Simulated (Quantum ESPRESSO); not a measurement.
System: CaO (Lime), space group Fm-3m.

```
Ca O
1.0
    -2.29149    0.00000    2.29149
     0.00000    2.29149    2.29149
    -2.29149    2.29149    0.00000
Ca O
1 1
Direct
  0.00000 0.00000 0.00000
  0.50000 0.50000 0.50000
```

Level of theory: DFT LDA, scalar-relativistic, plane waves, PseudoDojo norm-conserving pseudopotentials, in Quantum ESPRESSO 7.5. Run with cutoff 92 Ry, 8×8×8 k-mesh, fixed occupations, acoustic sum rule “simple”.

Degenerate modes summed, no LO-TO term.

Q: Predict the infrared spectrum.

2 atoms give 3 optical modes at Γ; symmetry groups them and decides which can show, and 1 distinct line is stronger than 1 % of the strongest. The crystal has an inversion centre, so only odd (u) modes absorb infrared light. The infrared spectrum is led by the line at 348 cm⁻¹ (T1u).

Infrared lines, with heights relative to the strongest:

| position (cm⁻¹) | lines merged | label | IR intensity, relative |
| --- | --- | --- | --- |
| 348 | 3 | T1u | 100 |

Wall times in the study that this comes from, which may hold more runs than are used here (LDA, CaO, 2 atoms, k-mesh 8×8×8, cutoff 92 Ry), on shared hosts:

| program | run | hardware | wall time |
| --- | --- | --- | --- |
| Quantum ESPRESSO's pw.x | SCF | 4 MPI ranks of Arm Neoverse V2 | 4.9 s |
| Quantum ESPRESSO's ph.x | phonons by linear response | 4 MPI ranks of Arm Neoverse V2 | 66 s |
| Quantum ESPRESSO's dynmat.x | zone-centre modes, IR and Raman | 1 thread of Arm Neoverse V2 | 0.47 s |

Each time is that of one step. Some steps read the files of earlier runs, which need not all be listed here.

[Host names and launcher messages were left out of these logs when they were recorded.]

[Logs are printed without paths, hosts, clocks, repeated set-up lines and the standing remarks that a program may print on its own settings, such as how far it seeks lower states.]

[Hosts, paths, dates, database ids (printed as entryN), source tags and the programs' standing remarks are cut or masked in the printed files.]
